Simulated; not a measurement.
# Carriers in TiO2, part 2 of 5

How do electrons and holes move in TiO2? Find the band edges, their curvature and the transport coefficients against doping.

DFT PBEsol, scalar-relativistic, plane waves, PAW; PAW set soft_1.

So far, gap on the ground-state mesh (eV): step 2 (a first look on a coarse mesh) 1.81; step 3 (relaxing cell and atoms) 1.88. The relaxed cell has a, b, c = 5.876, 6.493, 6.494 Å (conventional setting).

**4. Relaxing the structure**

Gaps and masses hang on the geometry, which is therefore relaxed at this level first.

input.yaml

```yaml
crystal:
  lattice:
    - [-2.9382287507, 3.2465688653, 3.2471732074]
    - [2.9382287507, -3.2465688653, 3.2471732074]
    - [2.9382287507, 3.2465688653, -3.2471732074]
  atoms:
    - { symbol: Ti, position: [0.504392448, 0.754392448, 0.75] }
    - { symbol: Ti, position: [0.495607552, 0.245607552, 0.25] }
    - { symbol: Ti, position: [0.0, 0.0, 0.5] }
    - { symbol: Ti, position: [0.0, 0.5, 0.0] }
    - { symbol: O, position: [0.3045469396, 0.3044212015, 0.499874262] }
    - { symbol: O, position: [0.1955215185, 0.2500923835, 0.945429135] }
    - { symbol: O, position: [0.3045469396, 0.8046726776, 0.000125738] }
    - { symbol: O, position: [0.8046632485, 0.2500923835, 0.554570865] }
    - { symbol: O, position: [0.1953367515, 0.7499076165, 0.445429135] }
    - { symbol: O, position: [0.8044784815, 0.7499076165, 0.054570865] }
    - { symbol: O, position: [0.6954530604, 0.1953273224, 0.999874262] }
    - { symbol: O, position: [0.6954530604, 0.6955787985, 0.500125738] }
kpoints:
  mp_grid: { grid: [6, 6, 6] }
hamiltonian:
  xc: pbesol
  pseudopotentials: { kind: paw, paw: { folder: soft_1 }, xc_functional: pbe }
scf:
  occupations: { method: gaussian, width: 0.02 }
output:
  forces: true
  stress: true
  eigenvalues: true
  write_density: true
  write_potential: true
  elf: true
  volumetric_format: npy
basis:
  ecutwfc: 600.0
relax:
  adjacent_minimum: "off"
  f_tol: 0.005
  max_steps: 80
  cell: { stress_tol: 0.05 }
```

On the command line:

```sh
dft run input.yaml --threads 8 --pin off --max-ram 16384MiB --backend cpu --events-out ev --progress --plain --runs-dir out
```

Numbers of over 12 decimals in the logs are rounded to 6 here.

The program printed:

```text
[...]
Crystal: 12 atoms, lattice volume = 123.901 Å³
Basis set: ecut = 600 eV, 4135 PW (Γ), exchange–correlation on 90×90×90 points (8 copies of the dense FFT grid, shifted against one another)
Bands: 60, of which v1, the nominal top of the filled ones, is band 48 counted from 1 (47 counted from 0)
Symmetry: 8 space group operations
[...]
k-points: 46 of 216
[...]
SCF iter   1: F=—  HF=-14399.568701 eV  |F-HF|=—  |Δ(HF+E_count)|=         —  Δρ=5.55e-2  dr2=3.55e0  ethr=3.10e-3  ⟨swp⟩=5.4  Hψ=8943  notcnv=0  defer=1
[...]
SCF iter   8: F=-14399.287888 eV  HF=-14399.287888 eV  |F-HF|=1.57e-8  |Δ(HF+E_count)|=   5.63e-7  Δρ=5.33e-6  dr2=2.39e-8  ethr=1.04e-10  ⟨swp⟩=13.9  Hψ=19332  notcnv=0
SCF 1 converged in 8 iterations: F = -14399.287888 eV  dr2 = 2.39e-8
[...]
relax step   1: F+E_penalty+E_count = -14399.28788788 eV  Δ(F+E_penalty+E_count) = +0.000e0 eV  max|allowed force component| = 4.515e-2 eV/Å  Δτ_max = 0.0000 Å  P = +0.153 GPa  Ω = 123.901 Å³  (8 SCF iters, dr2 threshold 1.00e-7 eV, accepted)
Crystal: 12 atoms, lattice volume = 123.946 Å³
[...]
SCF iter   4: F=-14399.288027 eV  HF=-14399.288027 eV  |F-HF|=1.05e-8  |Δ(HF+E_count)|=   3.97e-7  Δρ=7.74e-6  dr2=8.52e-8  ethr=1.64e-10  ⟨swp⟩=6.5  Hψ=17298  notcnv=0
SCF 2 converged in 4 iterations: F = -14399.288027 eV  dr2 = 8.52e-8
relax step   2: F+E_penalty+E_count = -14399.28802745 eV  Δ(F+E_penalty+E_count) = -1.396e-4 eV  max|allowed force component| = 4.328e-2 eV/Å  Δτ_max = 0.0008 Å  P = +0.046 GPa  Ω = 123.946 Å³  energy of the carried Pulay correction = -5.580e-6 eV  (4 SCF iters, dr2 threshold 1.58e-7 eV, accepted)
Crystal: 12 atoms, lattice volume = 123.979 Å³
[...]
SCF iter   6: F=-14399.288302 eV  HF=-14399.288302 eV  |F-HF|=1.54e-8  |Δ(HF+E_count)|=   8.68e-9  Δρ=5.24e-6  dr2=3.56e-8  ethr=1.22e-10  ⟨swp⟩=7.4  Hψ=14941  notcnv=0
SCF 3 converged in 6 iterations: F = -14399.288302 eV  dr2 = 3.56e-8
relax step   3: F+E_penalty+E_count = -14399.28830224 eV  Δ(F+E_penalty+E_count) = -2.748e-4 eV  max|allowed force component| = 3.698e-2 eV/Å  Δτ_max = 0.0032 Å  P = -0.086 GPa  Ω = 123.979 Å³  energy of the carried Pulay correction = -9.701e-6 eV  (6 SCF iters, dr2 threshold 1.17e-7 eV, accepted)
[...]
relax step   4: F+E_penalty+E_count = -14399.28922797 eV  Δ(F+E_penalty+E_count) = -9.257e-4 eV  max|allowed force component| = 3.802e-3 eV/Å  Δτ_max = 0.0217 Å  P = -0.013 GPa  Ω = 123.936 Å³  energy of the carried Pulay correction = -4.361e-6 eV  (8 SCF iters, dr2 threshold 8.55e-8 eV, accepted)
[...]
SCF iter   5: F=-14399.289233 eV  HF=-14399.289233 eV  |F-HF|=9.48e-10  |Δ(HF+E_count)|=   4.09e-9  Δρ=4.79e-7  dr2=4.47e-11  ethr=1.00e-12  ⟨swp⟩=5.9  Hψ=11272  notcnv=0
SCF 5 converged in 5 iterations: F = -14399.289233 eV  dr2 = 4.47e-11
relax step   5: F+E_penalty+E_count = -14399.28923291 eV  Δ(F+E_penalty+E_count) = -4.946e-6 eV  max|allowed force component| = 3.781e-3 eV/Å  Δτ_max = 0.0000 Å  P = -0.013 GPa  Ω = 123.936 Å³  stress off target by 1.95e-2 GPa  SCF on the basis re-selected at this cell (its energy is not comparable with the rows above)  (5 SCF iters)
basis re-selected at this cell: Δ(F+E_penalty+E_count) = -4.946e-6 eV, ΔP = +0.000 GPa vs the last step (what re-selecting the basis moved, of the pressure what is left beyond the Pulay correction that the steps carried, after the strain that the cell walked since its last selection, with what the two solves' SCF thresholds leave and, on support functions, any second-order correction that the steps lacked; it is no m [...]
SCF converged after 5 iterations
Free energy (F): -14399.289233 eV
[...]
Internal energy: -14399.289233 eV  (E = F + TS)
E sigma→0 (E₀):  -14399.289233 eV
Fermi energy:    9.968944 eV
[...]
--- Forces (eV/Å), atoms counted from 1 ---
  atom   1  Ti     0.00000000    -0.00000000    -0.00245978
  atom   2  Ti    -0.00000000     0.00000000     0.00245978
  atom   3  Ti     0.00000000    -0.00000000     0.00000000
  atom   4  Ti    -0.00000000     0.00000000     0.00000000
  atom   5  O     -0.00150507    -0.00000000    -0.00180499
  atom   6  O     -0.00000000     0.00283144     0.00378133
  atom   7  O      0.00150507    -0.00000000    -0.00180499
  atom   8  O      0.00000000    -0.00283144     0.00378133
  atom   9  O     -0.00000000     0.00283144    -0.00378133
  atom  10  O      0.00000000    -0.00283144    -0.00378133
  atom  11  O     -0.00150507     0.00000000     0.00180499
  atom  12  O      0.00150507     0.00000000     0.00180499
  max |Σ_I F_I| component: 3.90e-18 eV/Å
--- Stress (GPa, compression-positive) ---
       -0.019484       0.000000       0.000000
        0.000000      -0.017886      -0.000000
        0.000000      -0.000000      -0.001472
  P = ⅓ Tr σ = -0.0129 GPa (-0.129 kbar)
--- Band table (eV; the first three rows and the last of 46) ---
  k-point 0: bands = [... 44 lower, 8.3632, 8.5907, 8.5908, 9.0325, 10.9054, 11.1844, 11.4805, 11.5764, ... 8 higher]
  k-point 1: bands = [... 44 lower, 8.2920, 8.2984, 8.3749, 8.9421, 11.1310, 11.4055, 11.4711, 11.4719, ... 8 higher]
  k-point 2: bands = [... 44 lower, 7.9383, 7.9790, 8.2808, 8.6435, 11.3322, 11.3915, 11.4363, 11.8329, ... 8 higher]
  k-point 45: bands = [... 44 lower, 7.7559, 7.7563, 7.9621, 7.9622, 10.9403, 10.9405, 11.5985, 11.5987, ... 8 higher]
--- Relaxed structure (4 steps of the walk, 4 accepted, 1 SCFs on fresh bases) ---
[...]
cell:  # Å, volume = 123.9361 Å³
    - [-2.939146, 3.246880, 3.246763]
    - [2.939146, -3.246880, 3.246763]
    - [2.939146, 3.246880, -3.246763]
  atoms:
    - { symbol: Ti, position: [0.500430, 0.750430, 0.750000] }
    - { symbol: Ti, position: [0.499570, 0.249570, 0.250000] }
    - { symbol: Ti, position: [0.0, -2.7755575615628914e-17, 0.5] }
    - { symbol: Ti, position: [0.0, 0.5, -2.7755575615628914e-17] }
    - { symbol: O, position: [0.304441, 0.304688, 0.500247] }
    - { symbol: O, position: [0.195273, 0.249718, 0.945555] }
    - { symbol: O, position: [0.304441, 0.804194, -0.000246747] }
    - { symbol: O, position: [0.804163, 0.249718, 0.554445] }
    - { symbol: O, position: [0.195837, 0.750282, 0.445555] }
    - { symbol: O, position: [0.804727, 0.750282, 0.054445] }
    - { symbol: O, position: [0.695559, 0.195806, 1.000247] }
    - { symbol: O, position: [0.695559, 0.695312, 0.499753] }
```

The job ended after 29 s (8 threads of Arm Neoverse V1, shared host; peak memory 1.1 GiB).

Relaxation path:

```
step  energy less that of the first step (eV)  largest force component (eV/Å)  pressure (GPa)  volume (Å³)
   1                                   0.0000                          0.0451            0.15       123.90
   2                                  -0.0001                          0.0433            0.05       123.95
   3                                  -0.0004                          0.0370           -0.09       123.98
   4                                  -0.0013                          0.0038           -0.01       123.94
  5*                                  -0.0013                          0.0038           -0.01       123.94
```

Relaxation steps marked * repeat the geometry before them on a plane-wave basis chosen anew for their cell, so energy and pressure can jump there.

The run keeps the 8 symmetry operations that it works with, so distortions that break them were not tested.

```
conventional cell, symmetrised  before  after  change
                         a (Å)   5.876  5.878  +0.0 %
                         b (Å)   6.493  6.494  +0.0 %
                         c (Å)   6.494  6.494  -0.0 %
              volume (Å³/atom)   10.33  10.33  +0.0 %
```

The atoms that moved most (Å, as changes of fractional coordinates times the final cell):

```
atom     dx     dy      dz  length
 Ti1  0.000  0.000  -0.026   0.026
 Ti2  0.000  0.000   0.026   0.026
```

This step gave:

| Quantity | Value |
| --- | --- |
| free energy | -14399.2892 eV |
| pressure | -0.01295 GPa |
| energy per atom | -1199.9408 eV |
| gap on the ground-state mesh | 1.873 eV |
| direct gap on the ground-state mesh | 1.873 eV |

ELF in the ac plane of the conventional cell at fractional y = 0.250, with atoms of Ti and O within 0.2 Å of it. It is the smooth field of the valence electrons, not physical close to the nuclei.

Values, 17 rows by 16 columns, each cell a mean:
```
0.05 0.24 0.58 0.72 0.73 0.66 0.41 0.11 0.05 0.24 0.58 0.72 0.73 0.66 0.40 0.11
0.05 0.07 0.16 0.29 0.32 0.22 0.10 0.06 0.05 0.07 0.16 0.30 0.32 0.22 0.10 0.06
0.09 0.07 0.25 0.56 0.62 0.40 0.10 0.08 0.09 0.07 0.25 0.56 0.62 0.40 0.10 0.08
0.12 0.12 0.51 0.71 0.68 0.67 0.24 0.10 0.12 0.12 0.51 0.71 0.68 0.67 0.24 0.10
0.12 0.12 0.52 0.71 0.67 0.67 0.25 0.10 0.12 0.12 0.52 0.71 0.67 0.67 0.25 0.10
0.10 0.07 0.27 0.59 0.65 0.44 0.12 0.08 0.10 0.07 0.27 0.59 0.65 0.44 0.12 0.08
0.06 0.07 0.15 0.27 0.31 0.21 0.09 0.05 0.06 0.07 0.15 0.27 0.31 0.21 0.09 0.05
0.05 0.24 0.55 0.69 0.71 0.64 0.37 0.09 0.05 0.24 0.54 0.69 0.71 0.64 0.37 0.09
0.09 0.45 0.77 0.70 0.63 0.78 0.65 0.20 0.09 0.45 0.77 0.70 0.63 0.78 0.65 0.20
0.08 0.39 0.77 0.63 0.49 0.76 0.60 0.17 0.08 0.39 0.76 0.63 0.49 0.76 0.60 0.17
0.37 0.28 0.53 0.76 0.74 0.67 0.35 0.34 0.38 0.28 0.53 0.76 0.74 0.67 0.36 0.34
0.72 0.59 0.26 0.44 0.53 0.30 0.43 0.70 0.72 0.60 0.26 0.44 0.53 0.31 0.43 0.70
0.64 0.69 0.27 0.13 0.16 0.14 0.55 0.70 0.64 0.69 0.27 0.13 0.16 0.14 0.55 0.70
0.72 0.61 0.27 0.40 0.48 0.26 0.44 0.72 0.72 0.61 0.27 0.40 0.48 0.26 0.44 0.72
0.42 0.32 0.50 0.74 0.75 0.66 0.32 0.35 0.41 0.32 0.51 0.74 0.75 0.66 0.32 0.36
0.09 0.37 0.75 0.64 0.50 0.76 0.59 0.16 0.09 0.38 0.75 0.64 0.51 0.77 0.59 0.16
0.09 0.46 0.78 0.70 0.60 0.77 0.66 0.21 0.09 0.46 0.78 0.69 0.60 0.77 0.66 0.21
```
Columns run along a (5.9 Å), rows up along c (6.5 Å), edges of the conventional cell, whose origin can differ from the input's. Atoms in or near the plane, at fractional coordinates: Ti at (0.50, 0.25), Ti at (0.00, 0.25), Ti at (0.25, 0.75), Ti at (0.75, 0.75), O at (0.25, 0.05), O at (0.75, 0.05), O at (0.75, 0.45), O at (0.25, 0.45).

Valence density in the ac plane of the conventional cell at fractional y = 0.250, with atoms of Ti and O within 0.2 Å of it. It is the smooth field of the valence electrons, not physical close to the nuclei.

Ten even steps from '_' (0 e/Å³) to '@' (11 e/Å³), each cell a mean:
```
______....____________....______
________________________________
______::--..__________::--..____
____::##%%==________::##%%==____
____::##@@==________::##@@==____
______::--..__________::--..____
________________________________
______....____________....______
____..==++::________..==++::____
____..++**::________..++**::____
..____::::..____..____::::..____
**::________..++**--________..++
@@++________::%%@@++________::%%
**--________..++**--________..++
..____::::..__....____::::..__..
____..++**::________..++**::____
____..==++::________..==++::____
```
Columns run along a (5.9 Å), rows up along c (6.5 Å), edges of the conventional cell, whose origin can differ from the input's. Atoms in or near the plane, at fractional coordinates: Ti at (0.50, 0.25), Ti at (0.00, 0.25), Ti at (0.25, 0.75), Ti at (0.75, 0.75), O at (0.25, 0.05), O at (0.75, 0.05), O at (0.75, 0.45), O at (0.25, 0.45).

Electrostatic potential energy in the ac plane of the conventional cell at fractional y = 0.250, with atoms of Ti and O within 0.2 Å of it. With pseudopotentials it is smooth inside the atoms' cores, unlike the true potential.

Ten even steps from '_' (-34 eV) to '@' (13 eV), each cell a mean:
```
@@@@@@**++##@@@@@@@@@@**++##@@@@
@@@@%%****##@@@@@@@@%%****##@@@@
@@%%++::..--##@@@@%%++::..--##@@
@@##::______==%%@@##::______==%%
@@**::______==%%@@**::______==%%
@@%%==....::**@@@@%%==....::**@@
@@@@%%****##@@@@@@@@%%****##@@@@
@@@@@@**++%%@@@@@@@@@@**++%%@@@@
@@@@**..__--@@@@@@@@**..__--@@@@
%%%%++____::%%%%%%%%++____::%%%%
--++**--::++**==--++**--::++**==
__..++%%%%##--____..++%%%%##--__
____==%%@@**..______==%%@@**..__
__..++%%%%##--____..++%%%%##--__
--++##==--****==--++##==--****==
%%%%++____::%%%%%%%%++____::%%%%
@@@@**..__--@@@@@@@@**..__--@@@@
```
Columns run along a (5.9 Å; values clipped at the 3rd and 97th percentile), rows up along c (6.5 Å), edges of the conventional cell, whose origin can differ from the input's. Atoms in or near the plane, at fractional coordinates: Ti at (0.50, 0.25), Ti at (0.00, 0.25), Ti at (0.25, 0.75), Ti at (0.75, 0.75), O at (0.25, 0.05), O at (0.75, 0.05), O at (0.75, 0.45), O at (0.25, 0.45).

**5. Tighter thresholds**

The runs that follow take small differences, which need a base closer to rest than an ordinary relaxation gives.

input.yaml

```yaml
crystal:
  lattice:
    - [-2.9391459851, 3.2468798448, 3.2467628434]
    - [2.9391459851, -3.2468798448, 3.2467628434]
    - [2.9391459851, 3.2468798448, -3.2467628434]
  atoms:
    - { symbol: Ti, position: [0.5004302045, 0.7504302045, 0.75] }
    - { symbol: Ti, position: [0.4995697955, 0.2495697955, 0.25] }
    - { symbol: Ti, position: [0.0, 0.0, 0.5] }
    - { symbol: Ti, position: [0.0, 0.5, 0.0] }
    - { symbol: O, position: [0.3044412133, 0.3046879606, 0.5002467473] }
    - { symbol: O, position: [0.1952728493, 0.2497177046, 0.9455551447] }
    - { symbol: O, position: [0.3044412133, 0.804194466, -0.0002467473] }
    - { symbol: O, position: [0.8041625599, 0.2497177046, 0.5544448553] }
    - { symbol: O, position: [0.1958374401, 0.7502822954, 0.4455551447] }
    - { symbol: O, position: [0.8047271507, 0.7502822954, 0.0544448553] }
    - { symbol: O, position: [0.6955587867, 0.195805534, 1.0002467473] }
    - { symbol: O, position: [0.6955587867, 0.6953120394, 0.4997532527] }
kpoints:
  mp_grid: { grid: [6, 6, 6] }
hamiltonian:
  xc: pbesol
  pseudopotentials: { kind: paw, paw: { folder: soft_1 }, xc_functional: pbe }
scf:
  occupations: { method: fixed }
output:
  forces: true
  stress: true
  eigenvalues: true
basis:
  ecutwfc: 600.0
relax:
  adjacent_minimum: "off"
  f_tol: 0.001
  max_steps: 60
  cell: { stress_tol: 0.01 }
```

The program printed:

```text
[...]
Crystal: 12 atoms, lattice volume = 123.936 Å³
Basis set: ecut = 600 eV, 4135 PW (Γ), exchange–correlation on 90×90×90 points (8 copies of the dense FFT grid, shifted against one another)
Bands: 60, of which v1, the nominal top of the filled ones, is band 48 counted from 1 (47 counted from 0)
Symmetry: 8 space group operations
[...]
k-points: 46 of 216
[...]
- { symbol: O, position: [0.304422, 0.304428, 0.500006] }
    - { symbol: O, position: [0.195572, 0.249995, 0.945577] }
    - { symbol: O, position: [0.304422, 0.804416, -6.2150192465526555e-6] }
    - { symbol: O, position: [0.804418, 0.249995, 0.554423] }
    - { symbol: O, position: [0.195582, 0.750005, 0.445577] }
    - { symbol: O, position: [0.804428, 0.750005, 0.054423] }
    - { symbol: O, position: [0.695578, 0.195584, 1.000006] }
    - { symbol: O, position: [0.695578, 0.695572, 0.499994] }
[key lines of the parts left out:]
SCF converged after 5 iterations
Free energy (F): -14399.289260 eV
Fermi energy:    9.033890 eV
P = ⅓ Tr σ = -0.0005 GPa (-0.005 kbar)
```

Run time: 28 s. Hardware: 8 threads; peak memory 1.1 GiB; 3.6 min of CPU time.

Relaxation path:

```
step  energy less that of the first step (eV)  largest force component (eV/Å)  pressure (GPa)  volume (Å³)
   1                                   0.0000                          0.0038           -0.01       123.94
   2                                   0.0000                          0.0030            0.00       123.93
   3                                   0.0000                          0.0024            0.01       123.93
   4                                   0.0000                          0.0002            0.00       123.93
  5*                                   0.0000                          0.0002            0.00       123.93
```

Relaxation steps marked * repeat the geometry before them on a plane-wave basis chosen anew for their cell, so energy and pressure can jump there.

The run keeps the 8 symmetry operations that it works with, so distortions that break them were not tested.

```
     cell as run  before  after  change
           a (Å)   5.452  5.452  -0.0 %
           b (Å)   5.452  5.452  -0.0 %
           c (Å)   5.452  5.452  -0.0 %
volume (Å³/atom)   10.33  10.33  -0.0 %
```

This step gave:

```yaml
free_energy: -14399.2893 eV
pressure: -4.82e-4 GPa
gap_on_the_ground_state_mesh: 1.872 eV
direct_gap_on_the_ground_state_mesh: 1.872 eV
```

The cell shrank by 0.0 % in volume.

(Part 2 of 5 ends here.)

[Launcher and loader lines and one remark on files are left out of these logs.]

[Logs are printed without paths, hosts, clocks, repeated set-up lines and the standing remarks that a program may print on its own settings, such as how far it seeks lower states.]

[Hosts, paths, dates, database ids (printed as entryN), source tags and the programs' standing remarks are cut or masked in the printed files.]
